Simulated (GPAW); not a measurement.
# Core-hole calculation of the Cl K edge in PdCl2 (P2_1/c), part 2 of 3

Aim: the near-edge shape at the Cl K edge of PdCl2 (P2_1/c), and what the core hole does to it.

GPAW 26.7.0; X-ray absorption from dipole matrix elements to empty bands, plane-wave PAW LDA.

So far. Step 2 (The field without a hole): The mesh shows a gap of 0.56 eV, so the hole is first treated in a charged cell, without the excited electron. Step 3 (Spectrum without a core hole, Cl atom 3): Main maxima below 24 eV (height): 0.8 eV (3.17), 5.9 eV (1.58), 9.8 eV (1.50) and 19.4 eV (1.18). A K edge sees empty p states; the first features are Cl p mixed into the empty d states of the Pd neighbours, and the broad ones above probably into the cations' higher empty bands.

## (5) Spectrum with FCH, Cl atom 3

The holes are 6.9 Å apart. In GPAW the data set carries the hole's charge, so charge=0 means a charged cell and charge=-1 a neutral one. The excited electron is left out and a uniform background balances the charge. After the field has converged, empty bands are computed with the density fixed and the dipole matrix elements are summed.

xas.py

```python
import numpy as np
from ase import Atoms
from ase.parallel import parprint, paropen
from gpaw import GPAW, PW, FermiDirac, Mixer, MixerDif, setup_paths
from gpaw.test import gen
setup_paths.insert(0, '.')
gen('Cl', name='fch1s', xcname='LDA', corehole=(1, 0, 1), write_xml=True)
from gpaw.mpi import world
world.barrier()

atoms = Atoms('Pd4Cl8',
    cell=[[-5.64249928, 3.97461697, 0],
     [-5.64249928, -3.97461697, 0],
     [3.68910305, 0, 6.14747014]],
    scaled_positions=[[0.25, 0.75, 0],
     [0.75, 0.25, 0],
     [0.25, 0.25, 0.5],
     [0.75, 0.75, 0.5],
     [0.41159619, 0.15272524, 0.81243622],
     [0.91159619, 0.65272524, 0.81243622],
     [0.34727476, 0.58840381, 0.68756378],
     [0.84727476, 0.08840381, 0.68756378],
     [0.08840381, 0.34727476, 0.18756378],
     [0.58840381, 0.84727476, 0.18756378],
     [0.15272524, 0.91159619, 0.31243622],
     [0.65272524, 0.41159619, 0.31243622]],
    pbc=True)
atoms.calc = calc = GPAW(legacy_gpaw=True, mode=PW(430), xc='LDA', setups={4: 'fch1s'},
    kpts={'size': (2, 2, 2), 'gamma': True}, occupations=FermiDirac(0.02),
    charge=0, mixer=Mixer(0.1, 5, 50), maxiter=150,
    convergence={'density': 0.0001}, txt='scf.txt')
energy = atoms.get_potential_energy() + calc.get_reference_energy()
ef = calc.get_fermi_level()
out = dict(energy=energy, fermi=ef, forces=atoms.get_forces().tolist())
parprint(f'all-electron energy {energy:.4f} eV, Fermi level {ef:.4f} eV')
ev = np.array([[calc.get_eigenvalues(k, s) for k in range(len(calc.get_ibz_k_points()))] for s in range(calc.get_number_of_spins())])
out['homo'], out['lumo'], out['counts'] = ev[ev < ef].max(), ev[ev > ef].min(), sorted(set((ev < ef).sum((0, 2)).tolist()))
out['filled'] = (ev[:, 0] < ef).sum(1).tolist()

from ase.units import Ha
from gpaw.xas import dipole_matrix_elements
nb = int(calc.get_number_of_electrons() / 2) + 187
top, nb = nb, nb + 8 + nb // 12
nscf = calc.fixed_density(kpts={'size': (3, 3, 3), 'gamma': True}, nbands=nb,
    convergence={'bands': top, 'eigenstates': 1e-5}, maxiter=60, txt='nscf.txt')
cell = atoms.cell.array
ops = [cell.T @ U.T @ np.linalg.inv(cell.T) for U in nscf.wfs.kd.symmetry.op_scc]
filled = [60]  # bands filled in the ground state, by spin
E = np.arange(-6, 34, 0.1)
fwhm = np.interp(E, [4, 25], [0.9, 3.5])
Y, X, zero, highest = 0, 0, 1e9, 1e9
for spin in range(nscf.get_number_of_spins()):
    wfs = nscf.wfs
    A = dipole_matrix_elements(wfs.setups[4])
    eps = np.zeros((wfs.kd.nibzkpts, nb))
    d = np.zeros((3, A.shape[1], wfs.kd.nibzkpts, nb), complex)
    for kpt in wfs.kpt_u:
        if kpt.s == spin and 4 in kpt.P_ani:
            eps[kpt.k] = kpt.eps_n * Ha
            d[:, :, kpt.k] = (kpt.weight * wfs.nspins / 2) ** 0.5 * np.inner(A, kpt.P_ani[4])
    world.sum(eps)
    world.sum(d)
    T = np.einsum('amkn,bmkn->abkn', d, d.conj()).real
    T = sum(np.einsum('ai,ijkn,bj->abkn', R, T, R) for R in ops) / len(ops)
    empty = np.ones_like(eps, bool) & (np.arange(nb) >= filled[spin])
    zero, highest = min(zero, eps[empty].min()), min(highest, eps[:, top - 1].min())
    lines = [(eps, T, empty)] if spin == 0 else lines + [(eps, T, empty)]
for eps, T, empty in lines:
    f = np.einsum('aakn->akn', T).reshape(3, -1)
    x = eps.ravel() - zero
    w = np.interp(x, E, fwhm) / 2.35482
    g = np.exp(-0.5 * ((E[:, None] - x) / w) ** 2) / (w * (2 * np.pi) ** 0.5)
    Y = Y + (f * empty.ravel()) @ g.T
    X = X + (f * ~empty.ravel()) @ g.T
out.update(E=E.round(2).tolist(), xas=Y.tolist(), xes=X.tolist(), zero=zero, valid=highest - zero, nk=len(eps), nb=nb)
for i in range(0, len(E), 10):
    parprint(f'{E[i]:7.2f}', *(f'{v:10.3e}' for v in Y[:, i]))
import json
with paropen('out.json', 'w') as f:
    json.dump(out, f)
```

Run with:

```
> OMP_NUM_THREADS=1 mpirun -n 2 gpaw python xas.py
```

Numbers of over 12 decimals in the logs are rounded to 6 here.

Output:

```text
Input parameters:
  convergence: {density: 0.0001}
  kpts: {gamma: True,
         size: (2, 2, 2)}
  maxiter: 150
  mixer: {backend: pulay,
          beta: 0.1,
          method: separate,
          nmaxold: 5,
          weight: 50}
  mode: {ecut: 430.0,
         name: pw}
  occupations: {fixmagmom: False,
                name: fermi-dirac,
                width: 0.02}
  setups: {4: fch1s}

Initialize ...

[... PAW data sets ...]

Reference energy: -645709.280485  # eV

Spin-paired calculation

[... convergence settings ...]
Symmetries present (total): 1
  [... symmetry matrices ...]

8 k-points: 2 x 2 x 2 Monkhorst-Pack grid + [1/4,1/4,1/4]
8 k-points in the irreducible part of the Brillouin zone
       k-points in crystal coordinates                weights
   0:     0.00000000    0.00000000    0.00000000          1/8
   1:     0.00000000    0.00000000    0.50000000          1/8
   2:     0.00000000    0.50000000    0.00000000          1/8
   3:     0.00000000    0.50000000    0.50000000          1/8
   4:     0.50000000    0.00000000    0.00000000          1/8
   5:     0.50000000    0.00000000    0.50000000          1/8
   6:     0.50000000    0.50000000    0.00000000          1/8
   7:     0.50000000    0.50000000    0.50000000          1/8

Wave functions: Plane wave expansion
  Cutoff energy: 430.000 eV
  Number of coefficients (min, max): 5580, 5588
  Pulay-stress correction: 0.000000 eV/Ang^3 (de/decut=0.000000)
  Using FFTW library
  Wavefunction extrapolation:
    Improved wavefunction reuse through dual PAW basis

Occupation numbers: Fermi-Dirac:
  width: 0.0200  # eV

Eigensolver
   Davidson(niter=2)

Densities:
  Coarse grid: 35*35*35 grid
  Fine grid: 70*70*70 grid
  Total Charge: 1.000000

Density mixing:
  Method: separate
  Backend: pulay
  Linear mixing parameter: 0.1
  old densities: 5
  Width of damping distribution: 1.1
  Damping of long wavelength oscillations: 50

[... Hamiltonian set-up ...]
Number of atoms: 12
Number of atomic orbitals: 80
Number of bands in calculation: 76
Number of valence electrons: 120
Bands to converge: occupied

... initialized

Initializing position-dependent things.

Density initialized from atomic densities
Creating initial wave functions:
  76 bands from LCAO basis set

              Cl      Cl    Cl

                    Cl
           Pd            Pd
                Cl
               Pd
        Cl    Cl      Cl

            Pd

Atomic positions and initial magnetic moments

Positions:
   0 Pd    -5.642499   -1.987308    0.000000    ( 0.0000,  0.0000,  0.0000)
   1 Pd    -5.642499    1.987308    0.000000    ( 0.0000,  0.0000,  0.0000)
   2 Pd    -0.976698    0.000000    3.073735    ( 0.0000,  0.0000,  0.0000)
   3 Pd    -6.619197    0.000000    3.073735    ( 0.0000,  0.0000,  0.0000)
   4 Cl    -0.187022    1.028913    4.994427    ( 0.0000,  0.0000,  0.0000)
   5 Cl    -5.829522    1.028913    4.994427    ( 0.0000,  0.0000,  0.0000)
   6 Cl    -2.743072   -0.958396    4.226778    ( 0.0000,  0.0000,  0.0000)
   7 Cl    -2.743072    3.016221    4.226778    ( 0.0000,  0.0000,  0.0000)
   8 Cl    -1.766374   -1.028913    1.153043    ( 0.0000,  0.0000,  0.0000)
   9 Cl    -7.408873   -1.028913    1.153043    ( 0.0000,  0.0000,  0.0000)
  10 Cl    -4.852823   -3.016221    1.920692    ( 0.0000,  0.0000,  0.0000)
  11 Cl    -4.852823    0.958396    1.920692    ( 0.0000,  0.0000,  0.0000)

Unit cell:
           periodic     x           y           z      points  spacing
  1. axis:    yes   -5.642499    3.974617    0.000000    35     0.1755
  2. axis:    yes   -5.642499   -3.974617    0.000000    35     0.1755
  3. axis:    yes    3.689103    0.000000    6.147470    35     0.1756

  Lengths:   6.901839   6.901839   7.169440
  Angles:  114.876938 114.876938  70.322282

Effective grid spacing dv^(1/3) = 0.1860

iter:   1   -71.036409
iter:   2   -63.874495   -0.63  -1.21
iter:   3   -59.466134   -0.58  -1.34
iter:   4   -59.128641   -1.35  -1.55
iter:   5   -58.701377   -1.86  -1.64
iter:   6   -58.549438   -1.67  -1.88
iter:   7   -58.446622   -2.41  -2.12
iter:   8   -58.444770   -3.10  -2.55
iter:   9   -58.441747c  -3.27  -2.68
iter:  10   -58.441205c  -3.86  -2.90
iter:  11   -58.441168c  -4.28  -3.07
iter:  12   -58.441077c  -4.61  -3.16
iter:  13   -58.441048c  -4.89  -3.30
iter:  14   -58.441001c  -5.34  -3.75
iter:  15   -58.440991c  -5.72  -3.87
iter:  16   -58.440986c  -6.16  -3.99
iter:  17   -58.440986c  -6.66  -4.12c
iter:  18   -58.440987c  -6.80  -4.25c
iter:  19   -58.440985c  -7.34  -4.42c
iter:  20   -58.440984c  -7.62c -4.49c

Converged after 20 iterations.

Dipole moment: (0.682066, 0.056812, 0.339877) |e|*Ang

Energy contributions relative to reference atoms: (reference = -645709.280485)

Kinetic:        -22.366757
Potential:      -13.956078
External:        +0.000000
XC:             -21.357103
Entropy (-ST):   -0.000308
Local:           -0.760893
SIC:             +0.000000
--------------------------
Free energy:    -58.441138
Extrapolated:   -58.440984

Showing only first 2 kpts
 Kpt  Band  Eigenvalues  Occupancy
  0    58      2.37791    2.00000
  0    59      2.49972    2.00000
  0    60      3.34431    0.00000
  0    61      3.72439    0.00000

  1    58      2.20280    2.00000
  1    59      2.22289    2.00000
  1    60      3.21603    0.00000
[...]
Fermi level: 2.81606

Gap: 0.213 eV
Transition (v -> c):
  (s=0, k=7, n=59, [0.50, 0.50, 0.50]) -> (s=0, k=6, n=60, [0.50, 0.50, 0.00])
Direct/indirect transitions are different
Direct gap: 0.523 eV
Transition at: (s=0, k=7, n=59, [0.50, 0.50, 0.50])

Forces in eV/Ang:
  0 Pd   -0.00112   -0.02940   -0.01690
  1 Pd   -1.13689    0.69777    0.94928
  2 Pd   -0.37195   -0.74728   -1.44829
  3 Pd   -0.04290    0.06416    0.00852
  4 Cl    0.82952    0.00975    0.24973
  5 Cl   -0.42319   -0.02060   -0.12579
  6 Cl    0.45931    0.04616    0.18726
  7 Cl    0.47238   -0.07198    0.09482
  8 Cl    0.77044    0.00539    0.24480
  9 Cl    0.47577    0.01356    0.13157
 10 Cl   -0.51903   -0.02353   -0.15080
 11 Cl   -0.51508    0.05697   -0.12531
Scalar-relativistic atomic LDA calculation for Cl (Chlorine, Z=17)
Core hole in 1s state (1s occupation: 1.0)
450 radial gridpoints.
|------------------------------------------------|
|------------------------------------------------|
[... the atom generator's iteration count ...]

Energy contributions:
-------------------------
Kinetic:     +356.732518
XC:           -22.239746
Potential:   -690.338691
-------------------------
Total:       -355.845919

state      eigenvalue         ekin         rmax
-----------------------------------------------
1s^1.0 :  -107.726002   141.772241        0.059
2s^2.0 :   -10.972790    23.767707        0.349
2p^6.0 :    -8.968435    23.615349        0.282
3s^2.0 :    -1.303438     4.240034        1.185
3p^5.0 :    -0.820961     3.450540        1.257
-----------------------------------------------
(units: Bohr and Hartree)

Generating PAW setup
Kinetic energy of the core from tauc = 331.998599
Cutoffs:
rc(s)=1.500
rc(p)=1.500
rc(d)=1.500
rc(vbar)=1.350
rc(comp)=1.500
rc(nct)=1.500

Kinetic energy of the core states: 330.999752
Charge: 1.0
Core electrons: 9.0
Valence electrons: 7.0
Pseudo-core charge: 0.090694
Shape function alpha=4.444
Pseudo-electron charge 7.494753
state    eigenvalue         norm
--------------------------------
3s(2) :    -1.303438     1.198160
*s    :    -0.303438
3p(5) :    -0.820961     1.001548
*p    :     0.179039
*d    :     0.000000
--------------------------------

Diagonalizing with gridspacing h=0.050

state   all-electron     PAW
-------------------------------
3s:      -1.303438    -1.304343
3p:      -0.820961    -0.822054
*d:                   -0.151956
*f:                   -0.015229
-------------------------------
all-electron energy -645767.7215 eV, Fermi level 2.8161 eV
[...]
31.00  1.588e-06  2.026e-06  1.638e-06
  32.00  1.732e-06  1.994e-06  1.737e-06
  33.00  1.986e-06  1.925e-06  1.911e-06
```

Run time: 13 min. Hardware: 2 MPI ranks of Arm Neoverse N1, shared host; peak memory 0.6 GiB.

The Cl K spectrum, Cl atom 3, full core hole (charged cell) (energy from the lowest empty level; intensity scaled to a mean of 1 over the first 20 eV; polarised curves are means over the symmetry-equivalent atoms):

| E (eV) | isotropic | ε ∥ x | ε ∥ y | ε ∥ z |
| --- | --- | --- | --- | --- |
| -2.0 | 0.00 | 0.00 | 0.00 | 0.00 |
| -1.5 | 0.00 | 0.00 | 0.00 | 0.00 |
| -1.0 | 0.01 | 0.01 | 0.00 | 0.01 |
| -0.5 | 0.18 | 0.27 | 0.07 | 0.19 |
| 0.0 | 1.22 | 1.69 | 0.54 | 1.44 |
| 0.5 | 2.05 | 2.37 | 1.07 | 2.72 |
| 1.0 | 1.01 | 0.89 | 0.59 | 1.56 |
| 1.5 | 0.30 | 0.19 | 0.17 | 0.53 |
| 2.0 | 0.06 | 0.03 | 0.04 | 0.12 |
| 2.5 | 0.00 | 0.00 | 0.00 | 0.01 |
| 3.0 | 0.00 | 0.00 | 0.00 | 0.00 |
| 3.5 | 0.01 | 0.01 | 0.00 | 0.01 |
| 4.0 | 0.08 | 0.10 | 0.06 | 0.10 |
| 4.5 | 0.41 | 0.46 | 0.28 | 0.50 |
| 5.0 | 1.03 | 1.03 | 0.86 | 1.19 |
| 5.5 | 1.69 | 1.45 | 1.83 | 1.79 |
| 6.0 | 1.71 | 1.34 | 2.14 | 1.66 |
| 6.5 | 1.15 | 0.94 | 1.60 | 0.91 |
| 7.0 | 0.69 | 0.65 | 0.96 | 0.46 |
| 7.5 | 0.60 | 0.73 | 0.63 | 0.46 |
| 8.0 | 0.87 | 1.14 | 0.75 | 0.72 |
| 8.5 | 1.25 | 1.64 | 1.02 | 1.08 |
| 9.0 | 1.53 | 1.97 | 1.17 | 1.46 |
| 9.5 | 1.67 | 2.02 | 1.17 | 1.83 |
| 10.0 | 1.68 | 1.85 | 1.15 | 2.03 |
| 10.5 | 1.57 | 1.58 | 1.13 | 2.01 |
| 11.0 | 1.42 | 1.33 | 1.05 | 1.87 |
| 11.5 | 1.27 | 1.12 | 0.96 | 1.72 |
| 12.0 | 1.14 | 0.95 | 0.91 | 1.55 |
| 12.5 | 1.01 | 0.82 | 0.87 | 1.35 |
| 13.0 | 0.90 | 0.74 | 0.84 | 1.13 |
| 13.5 | 0.83 | 0.71 | 0.83 | 0.96 |
| 14.0 | 0.82 | 0.72 | 0.88 | 0.86 |
| 14.5 | 0.85 | 0.76 | 0.97 | 0.81 |
| 15.0 | 0.88 | 0.81 | 1.04 | 0.80 |
| 15.5 | 0.91 | 0.85 | 1.08 | 0.80 |
| 16.0 | 0.94 | 0.90 | 1.11 | 0.81 |
| 16.5 | 0.99 | 0.97 | 1.17 | 0.83 |
| 17.0 | 1.07 | 1.06 | 1.28 | 0.86 |
| 17.5 | 1.15 | 1.16 | 1.39 | 0.91 |
| 18.0 | 1.23 | 1.25 | 1.48 | 0.96 |
| 18.5 | 1.28 | 1.32 | 1.52 | 1.01 |
| 19.0 | 1.31 | 1.36 | 1.50 | 1.06 |
| 19.5 | 1.30 | 1.36 | 1.44 | 1.09 |
| 20.0 | 1.26 | 1.31 | 1.35 | 1.13 |
| 20.5 | 1.21 | 1.24 | 1.23 | 1.16 |
| 21.0 | 1.15 | 1.17 | 1.11 | 1.18 |
| 21.5 | 1.11 | 1.12 | 1.01 | 1.20 |
| 22.0 | 1.08 | 1.10 | 0.95 | 1.20 |
| 22.5 | 1.08 | 1.10 | 0.93 | 1.20 |
| 23.0 | 1.09 | 1.12 | 0.95 | 1.20 |
| 23.5 | 1.11 | 1.14 | 0.99 | 1.20 |
| 24.0 | 1.13 | 1.17 | 1.03 | 1.18 |
| 24.5 | 1.14 | 1.18 | 1.06 | 1.17 |
| 25.0 | 1.13 | 1.17 | 1.08 | 1.14 |
| 25.5 | 1.12 | 1.15 | 1.09 | 1.11 |
| 26.0 | 1.10 | 1.12 | 1.09 | 1.08 |
| 26.5 | 1.08 | 1.08 | 1.10 | 1.06 |
| 27.0 | 1.06 | 1.04 | 1.11 | 1.04 |
| 27.5 | 1.06 | 1.01 | 1.13 | 1.03 |
| 28.0 | 1.06 | 0.99 | 1.16 | 1.02 |
| 28.5 | 1.07 | 0.98 | 1.20 | 1.02 |
| 29.0 | 1.08 | 0.97 | 1.23 | 1.02 |
| 29.5 | 1.09 | 0.97 | 1.26 | 1.03 |
| 30.0 | 1.10 | 0.98 | 1.29 | 1.03 |
| 30.5 | 1.11 | 1.00 | 1.30 | 1.04 |
| 31.0 | 1.13 | 1.02 | 1.30 | 1.05 |
| 31.5 | 1.15 | 1.06 | 1.30 | 1.08 |
| 32.0 | 1.17 | 1.11 | 1.28 | 1.12 |

Main maxima below 24 eV (height): 0.4 eV (2.06), 5.8 eV (1.81), 9.8 eV (1.69) and 19.1 eV (1.31). 

The hole costs E(hole) − E(ground) = 2821.66 eV, and the lowest empty level of the hole cell on the spectrum's mesh lies at 2.90 eV, which puts the zero at 2824.57 eV. One term is added: -17.80 eV, since the hole is spin-paired here and a spin-polarised one costs that much less in the free atom (computed apart). The photon energy is then 2806.77 eV. The functional and the charged cell's background leave an error in such absolute values: in the free atom LDA prices this hole 9.7 eV below PBE (computed apart), and PBE is itself good to a few eV.

## (6) Excitation energy, Cl atom 3

With the excited electron kept in the cell the system stays neutral, and the energy difference is an excitation energy by itself. In a small cell that electron takes up a good share of the lowest empty band, or all of one, which shifts the value from the true onset.

Changed against the first core-hole run: core hole to XCH, with the smearing that suits a partly filled band.

scf.py

```python
import numpy as np
from ase import Atoms
from ase.parallel import parprint, paropen
from gpaw import GPAW, PW, FermiDirac, Mixer, MixerDif, setup_paths
from gpaw.test import gen
setup_paths.insert(0, '.')
gen('Cl', name='fch1s', xcname='LDA', corehole=(1, 0, 1), write_xml=True)
from gpaw.mpi import world
world.barrier()

atoms = Atoms('Pd4Cl8',
    cell=[[-5.64249928, 3.97461697, 0],
     [-5.64249928, -3.97461697, 0],
     [3.68910305, 0, 6.14747014]],
    scaled_positions=[[0.25, 0.75, 0],
     [0.75, 0.25, 0],
     [0.25, 0.25, 0.5],
     [0.75, 0.75, 0.5],
     [0.41159619, 0.15272524, 0.81243622],
     [0.91159619, 0.65272524, 0.81243622],
     [0.34727476, 0.58840381, 0.68756378],
     [0.84727476, 0.08840381, 0.68756378],
     [0.08840381, 0.34727476, 0.18756378],
     [0.58840381, 0.84727476, 0.18756378],
     [0.15272524, 0.91159619, 0.31243622],
     [0.65272524, 0.41159619, 0.31243622]],
    pbc=True)
atoms.calc = calc = GPAW(legacy_gpaw=True, mode=PW(430), xc='LDA', setups={4: 'fch1s'},
    kpts={'size': (2, 2, 2), 'gamma': True}, occupations=FermiDirac(0.04),
    charge=-1, mixer=Mixer(0.1, 5, 50), maxiter=150,
    convergence={'density': 0.0001}, txt='scf.txt')
energy = atoms.get_potential_energy() + calc.get_reference_energy()
ef = calc.get_fermi_level()
out = dict(energy=energy, fermi=ef, forces=atoms.get_forces().tolist())
parprint(f'all-electron energy {energy:.4f} eV, Fermi level {ef:.4f} eV')
ev = np.array([[calc.get_eigenvalues(k, s) for k in range(len(calc.get_ibz_k_points()))] for s in range(calc.get_number_of_spins())])
out['homo'], out['lumo'], out['counts'] = ev[ev < ef].max(), ev[ev > ef].min(), sorted(set((ev < ef).sum((0, 2)).tolist()))
out['filled'] = (ev[:, 0] < ef).sum(1).tolist()
import json
with paropen('out.json', 'w') as f:
    json.dump(out, f)
```

Run with:

```
> OMP_NUM_THREADS=1 mpirun -n 2 gpaw python scf.py
```

Output:

```text
Input parameters:
  charge: -1
  convergence: {density: 0.0001}
  kpts: {gamma: True,
         size: (2, 2, 2)}
  maxiter: 150
  mixer: {backend: pulay,
          beta: 0.1,
          method: separate,
          nmaxold: 5,
          weight: 50}
  mode: {ecut: 430.0,
         name: pw}
  occupations: {fixmagmom: False,
                name: fermi-dirac,
                width: 0.04}
  setups: {4: fch1s}

Initialize ...

[...]
3s(2) :    -1.303438     1.198160
*s    :    -0.303438
3p(5) :    -0.820961     1.001548
*p    :     0.179039
*d    :     0.000000
--------------------------------

Diagonalizing with gridspacing h=0.050

state   all-electron     PAW
-------------------------------
3s:      -1.303438    -1.304343
3p:      -0.820961    -0.822054
*d:                   -0.151956
*f:                   -0.015229
-------------------------------
all-electron energy -645764.4898 eV, Fermi level 3.5593 eV
[key lines of the parts left out:]
Converged after 19 iterations.
Dipole moment: (0.476826, 0.002354, 0.384953) |e|*Ang
Free energy:    -55.225506
Fermi level: 3.55930
```

The job ended after 1.9 min (2 MPI ranks; peak memory 0.31 GiB; 3.9 min of CPU time).

The total-energy difference is 2824.90 eV. With the free-atom term of -17.80 eV for this edge, the photon energy is 2807.10 eV.

[end of part 2 of 3]

[Banner, clock and machine lines of the logs are left out without a mark of their own.]

[Logs are printed without paths, hosts, clocks, repeated set-up lines and the standing remarks that a program may print on its own settings, such as how far it seeks lower states.]

[Hosts, paths, dates, database ids (printed as entryN), source tags and the programs' standing remarks are cut or masked in the printed files.]

[Lists of maxima count a maximum above −3 eV only where it reaches 4 % of the highest in the window and stands out from its surroundings by 2 % of it (1.5 % where it reaches 55 %); shoulders and weaker maxima are passed over, and of the rest the first, up to two pre-edge ones and the few strongest are named.]
